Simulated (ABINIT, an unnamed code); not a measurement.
# A GW chain in ABINIT: LiH2N (P-42_1m)

How does a plane-wave GW calculation on LiH2N (P-42_1m) run from the first input to the gap?

Method: LDA and many-body steps on it, plane waves, in ABINIT 10.8.3.

This is a report of a sequence of runs, with most program output left out.

### Step 1. Starting point

The structure is tetragonal, space group P-42_1m (No. 113). Conventional cell: a = 3.550 Å, b = 3.550 Å, c = 4.748 Å, α = 90.00°, β = 90.00°, γ = 90.00°. Nearest to Li lie 4 N at 2.06 Å. Nearest to H lie 1 N at 1.02 Å. N has 2 H at 1.02 Å and 4 Li at 2.06 Å nearest. Farther neighbours and most contacts between anions are not listed.

The cell and positions are those that the Materials Project relaxed with its own functionals (PBE, PBE+U or r2SCAN), kept fixed.

### Step 2. Ground state

This step: ABINIT 10.8.3; DFT, LDA, plane waves, norm-conserving pseudopotentials.

The ground-state density comes first.

run.abi reads:

```
acell 3*1.0 Angstrom
rprim 
  3.549629640000 0.000000000000 0.000000000000
  0.000000000000 3.549629640000 0.000000000000
  0.000000000000 0.000000000000 4.747717750000
ntypat 3
znucl 3 1 7
natom 8
typat 1 1 2 2 2 2 3 3
xred 
  0.500000000000 0.500000000000 0.000000000000
  0.000000000000 0.000000000000 0.000000000000
  0.155680380000 0.655680380000 0.640877360000
  0.344319620000 0.155680380000 0.359122640000
  0.844319620000 0.344319620000 0.640877360000
  0.655680380000 0.844319620000 0.359122640000
  0.000000000000 0.500000000000 0.780522380000
  0.500000000000 0.000000000000 0.219477620000
pp_dirpath "pseudos"
pseudos "Li.upf, H.upf, N.upf"
ecut 36
ngkpt 6 6 4
nshiftk 1
shiftk 0 0 0
kptopt 1
chksymbreak 0
nband 18
occopt 1
tolvrs 1e-10
nstep 60
prtwf 0
optforces 0
optstress 0
indata_prefix "in"
outdata_prefix "out"
tmpdata_prefix "tmp"
```

Started as:

```console
$ OMP_NUM_THREADS=1 mpirun -n 4 abinit run.abi > log
```

Run time: 33 s. Hardware: 4 MPI ranks of Intel Xeon Platinum 8259CL at 2.50GHz (Skylake/Cascade Lake), shared host; peak memory 0.37 GiB.

This step gave:

```yaml
total_energy: -1018.1081 eV
gap: 3.308 eV
k_of_the_valence_top: 0, 0, 0
k_of_the_conduction_bottom: 0, 0, 0
least_direct_gap: 3.308 eV
```

The gap is direct, at Γ.

### Step 3. Bands along the symmetry lines

Levels along a band path, at the cheap level, show where the edges lie and whether the meshes to come will hold them.

Edit run.abi of step 2 so:

```diff
@@ -21,14 +21,53 @@
 ecut 36
-ngkpt 6 6 4
-nshiftk 1
-shiftk 0 0 0
-kptopt 1
-chksymbreak 0
-nband 18
-occopt 1
-tolvrs 1e-10
-nstep 60
+iscf -2
+irdden 1
+kptopt 0
+nkpt 39
+kpt 
+  0.00000000 0.00000000 0.00000000
+  0.00000000 0.12500000 0.00000000
+  0.00000000 0.25000000 0.00000000
+  0.00000000 0.37500000 0.00000000
+  0.00000000 0.50000000 0.00000000
+  0.12500000 0.50000000 0.00000000
+  0.25000000 0.50000000 0.00000000
+  0.37500000 0.50000000 0.00000000
+  0.50000000 0.50000000 0.00000000
+  0.37500000 0.37500000 0.00000000
+  0.25000000 0.25000000 0.00000000
+  0.12500000 0.12500000 0.00000000
+  0.00000000 0.00000000 0.00000000
+  0.00000000 0.00000000 0.12500000
+  0.00000000 0.00000000 0.25000000
+  0.00000000 0.00000000 0.37500000
+  0.00000000 0.00000000 0.50000000
+  0.00000000 0.12500000 0.50000000
+  0.00000000 0.25000000 0.50000000
+  0.00000000 0.37500000 0.50000000
+  0.00000000 0.50000000 0.50000000
+  0.12500000 0.50000000 0.50000000
+  0.25000000 0.50000000 0.50000000
+  0.37500000 0.50000000 0.50000000
+  0.50000000 0.50000000 0.50000000
+  0.37500000 0.37500000 0.50000000
+  0.25000000 0.25000000 0.50000000
+  0.12500000 0.12500000 0.50000000
+  0.00000000 0.00000000 0.50000000
+  0.00000000 0.50000000 0.00000000
+  0.00000000 0.50000000 0.12500000
+  0.00000000 0.50000000 0.25000000
+  0.00000000 0.50000000 0.37500000
+  0.00000000 0.50000000 0.50000000
+  0.50000000 0.50000000 0.00000000
+  0.50000000 0.50000000 0.12500000
+  0.50000000 0.50000000 0.25000000
+  0.50000000 0.50000000 0.37500000
+  0.50000000 0.50000000 0.50000000
+istwfk *1
+nband 17
+nbdbuf 2
+tolwfr 1e-08
+nstep 40
 prtwf 0
-optforces 0
-optstress 0
+prtvol 0
 indata_prefix "in"
```

It took 18 s on 4 MPI ranks; peak memory 0.33 GiB; 69 s of CPU time.

Numbers from this step:

```
gap                        : 3.308 eV
k of the valence top       : 0, 0, 0
k of the conduction bottom : 0, 0, 0
least direct gap           : 3.308 eV
```

The gap is 3.308 eV, as in the run before at this level.

Electronic bands along the path, in eV, zero at the top of the highest filled band:

```csv
point,band 7,band 8,band 9,band 10,band 11,band 12,band 13,band 14
Γ,-3.61,-1.45,0.00,0.00,3.31,5.12,9.35,9.35
halfway,-3.39,-1.91,-0.53,-0.29,4.46,6.29,8.22,9.79
X,-2.75,-2.75,-0.68,-0.68,6.48,6.48,8.52,8.52
halfway,-2.79,-2.79,-0.87,-0.87,5.75,5.75,8.15,8.15
M,-2.82,-2.82,-0.96,-0.96,4.94,4.94,7.72,7.72
halfway,-3.23,-2.23,-0.86,-0.50,4.88,6.73,7.99,9.25
Γ,-3.61,-1.45,0.00,0.00,3.31,5.12,9.35,9.35
halfway,-3.42,-1.95,-0.08,-0.08,3.83,5.78,9.09,9.56
Z,-2.97,-2.66,-0.16,-0.16,4.28,6.88,8.77,9.78
halfway,-2.92,-2.72,-0.32,-0.15,4.91,7.53,8.15,9.02
R,-2.80,-2.80,-0.27,-0.27,6.24,6.24,9.18,9.18
halfway,-3.00,-3.00,-0.70,-0.70,6.97,6.97,7.54,7.54
A,-3.12,-3.12,-1.10,-1.10,6.68,6.68,8.14,8.14
halfway,-3.23,-2.65,-0.68,-0.30,5.60,7.67,8.20,8.31
Z,-2.97,-2.66,-0.16,-0.16,4.28,6.88,8.77,9.78
jump to X,-2.75,-2.75,-0.68,-0.68,6.48,6.48,8.52,8.52
halfway,-2.78,-2.78,-0.47,-0.47,6.37,6.37,8.77,8.77
R,-2.80,-2.80,-0.27,-0.27,6.24,6.24,9.18,9.18
jump to M,-2.82,-2.82,-0.96,-0.96,4.94,4.94,7.72,7.72
halfway,-2.97,-2.97,-1.03,-1.03,5.68,5.68,7.93,7.93
A,-3.12,-3.12,-1.10,-1.10,6.68,6.68,8.14,8.14
```

### Step 4. Empty states on the mesh, 4×4×2 mesh, 115 bands

The sums over transitions need many empty states on a uniform mesh; this step solves for them.

run.abi reads:

```
acell 3*1.0 Angstrom
rprim 
  3.549629640000 0.000000000000 0.000000000000
  0.000000000000 3.549629640000 0.000000000000
  0.000000000000 0.000000000000 4.747717750000
ntypat 3
znucl 3 1 7
natom 8
typat 1 1 2 2 2 2 3 3
xred 
  0.500000000000 0.500000000000 0.000000000000
  0.000000000000 0.000000000000 0.000000000000
  0.155680380000 0.655680380000 0.640877360000
  0.344319620000 0.155680380000 0.359122640000
  0.844319620000 0.344319620000 0.640877360000
  0.655680380000 0.844319620000 0.359122640000
  0.000000000000 0.500000000000 0.780522380000
  0.500000000000 0.000000000000 0.219477620000
pp_dirpath "pseudos"
pseudos "Li.upf, H.upf, N.upf"
ecut 36
ngkpt 4 4 2
nshiftk 1
shiftk 0 0 0
kptopt 1
chksymbreak 0
irdden 1
istwfk *1
nband 115
prtvol 0
optdriver 6
gwr_task "HDIAGO"
paral_kgb 0
occopt 1
indata_prefix "in"
outdata_prefix "out"
tmpdata_prefix "tmp"
```

Elapsed: 2.8 min, on 4 MPI ranks; peak memory 4 GiB; 11 min of CPU time.

Numbers from this step:

```yaml
gap: 3.308 eV
k_of_the_valence_top: 0, 0, 0
k_of_the_conduction_bottom: 0, 0, 0
least_direct_gap: 3.308 eV
k_points_computed: 12
lowest_point_of_the_top_converged_band_above_the_valence_top: 72.5605 eV
```

On this mesh the gap is 3.308 eV.

### Step 5. Screening, 4×4×2 mesh, 107 bands, screening to 176.9 eV

The RPA dielectric matrix is built and inverted for each q.

This step: RPA screening on LDA, plane waves, norm-conserving pseudopotentials.

Edit run.abi of step 4 so:

```diff
@@ -26,10 +26,11 @@
 chksymbreak 0
-irdden 1
 istwfk *1
-nband 115
-prtvol 0
-optdriver 6
-gwr_task "HDIAGO"
-paral_kgb 0
 occopt 1
+irdwfk 1
+optdriver 3
+nband 107
+ecuteps 6.5
+inclvkb 2
+awtr 1
+symchi 1
 indata_prefix "in"
```

Run time: 86 s. Hardware: 4 MPI ranks; peak memory 1.4 GiB.

Numbers from this step:

| Item | Value |
| --- | --- |
| ε∞ with local fields, on this mesh, along the program's q direction | 2.784 |
| the same without local fields | 3.122 |
| plasma frequency | 21.47 eV |
| plane waves in the screening matrix | 311 |

Local fields lower ε∞ by 11 %. On a Γ-centred mesh this coarse the value itself is usually too large, while a short band sum pulls it down.

### Step 6. Self-energy, 4×4×2 mesh, 107 bands, screening to 176.9 eV

The self-energy is evaluated for the states that the input lists, and the levels follow from it, in one-shot runs by the linearised quasiparticle equation.

This step: G0W0 on LDA, plane waves, norm-conserving pseudopotentials.

Edit run.abi of step 5 so:

```diff
@@ -29,8 +29,15 @@
 irdwfk 1
-optdriver 3
+optdriver 4
 nband 107
+gwcalctyp 0
+ecutsigx 36
+symsigma 1
+nkptgw 1
+kptgw 
+  0.0000000000 0.0000000000 0.0000000000
+bdgw 
+  9 12
 ecuteps 6.5
-inclvkb 2
-awtr 1
-symchi 1
+irdscr 1
+ppmodel 1
 indata_prefix "in"
```

The job ended after 12 s (4 MPI ranks; peak memory 1.2 GiB).

This step gave:

```yaml
g0w0_gap_on_the_points_computed: 5.693 eV
starting_gap_on_the_mesh: 3.308 eV
k_of_the_valence_top: 0, 0, 0
k_of_the_conduction_bottom: 0, 0, 0
z_at_the_valence_top: 0.79
z_at_the_conduction_bottom: 0.842
least_direct_g0w0_gap_on_the_computed_points: 5.693 eV
```

The gap on the mesh goes from 3.31 eV to 5.69 eV, a correction of +2.38 eV.

Limits: finite bands, cutoff and mesh; coarse k mesh. v1 is the top filled band, c1 the lowest empty one. The levels before and after the correction (eV, zero at the valence-band top of each column):

```csv
,conduction bottom,valence top
Kohn-Sham,3.31,0.00
G0W0,5.69,0.00
```

```csv
,level,energy (eV)
Kohn-Sham,Γ v2-v1,0.000
Kohn-Sham,Γ c1,3.308
Kohn-Sham,Γ c2,5.121
G0W0,Γ v2-v1,0.000
G0W0,Γ c1,5.693
G0W0,Γ c2,7.431
```

### Step 7. Where the time went

Times are wall times on 4 MPI ranks of Intel Xeon Platinum 8259CL at 2.50GHz (Skylake/Cascade Lake), shared host, good to a factor of about two.

```csv
step,time,share,memory (GiB)
ground state,33 s,10 %,0.37
bands along the symmetry lines,18 s,5 %,0.33
empty states on the mesh,2.8 min,53 %,4.0
screening,86 s,27 %,1.4
self-energy,12 s,4 %,1.2
```

### Step 8. What came out

| Quantity | Value |
| --- | --- |
| LDA gap | 3.31 eV, direct |
| G0W0 gap on the mesh | 5.69 eV |
| GW settings | 4×4×2 mesh, 107 bands, screening to 176.9 eV, Godby-Needs plasmon pole |
| known limits | not at the basis limit; coarse k mesh |

**Reading.** G0W0 moves the gap on the mesh from 3.31 eV to 5.69 eV (+2.38 eV), with Z of 0.79 and 0.84 at the edges. Local fields lower the RPA ε∞ on this mesh from 3.12 to 2.78; a Γ-centred mesh this coarse tends to raise both, most where the direct gap is narrow, while a short band sum lowers them. Only 1 of the mesh's irreducible points was corrected, so a valley elsewhere could overtake. The dearest step here is «empty states on the mesh». Bands and cutoff are finite, so the gap is not at the basis limit. The miss can reach some tenths of an eV and take either sign; the mesh is an error of its own. In the G0W0 run levels were corrected at 1 k point alone, so a gap called «on the mesh» is the least over those, and an edge elsewhere would be missed. The 4×4×2 mesh is coarse for this cell, which bears on the long-range parts of exchange and screening.

[Paths, hosts, dates, memory and timing lines, banners, echoed tables and standing remarks are left out of the program output.]

[Logs are printed without paths, hosts, clocks, repeated set-up lines and the standing remarks that a program may print on its own settings, such as how far it seeks lower states.]

[Runs of the session that timed out or met a known fault of the program may be left out.]

[Hosts, paths, dates, database ids (printed as entryN), source tags and the programs' standing remarks are cut or masked in the printed files.]

[G0W0 gaps are taken among the corrected bands and points alone; a level outside them can change the order at an edge.]

[Where the unnamed code stands beside ABINIT at settings called matched, ABINIT's density can come from a denser mesh and the files from another edition; pairs whose starting gaps differed by over 0.03 eV were left out, so agreement reads better than it is.]
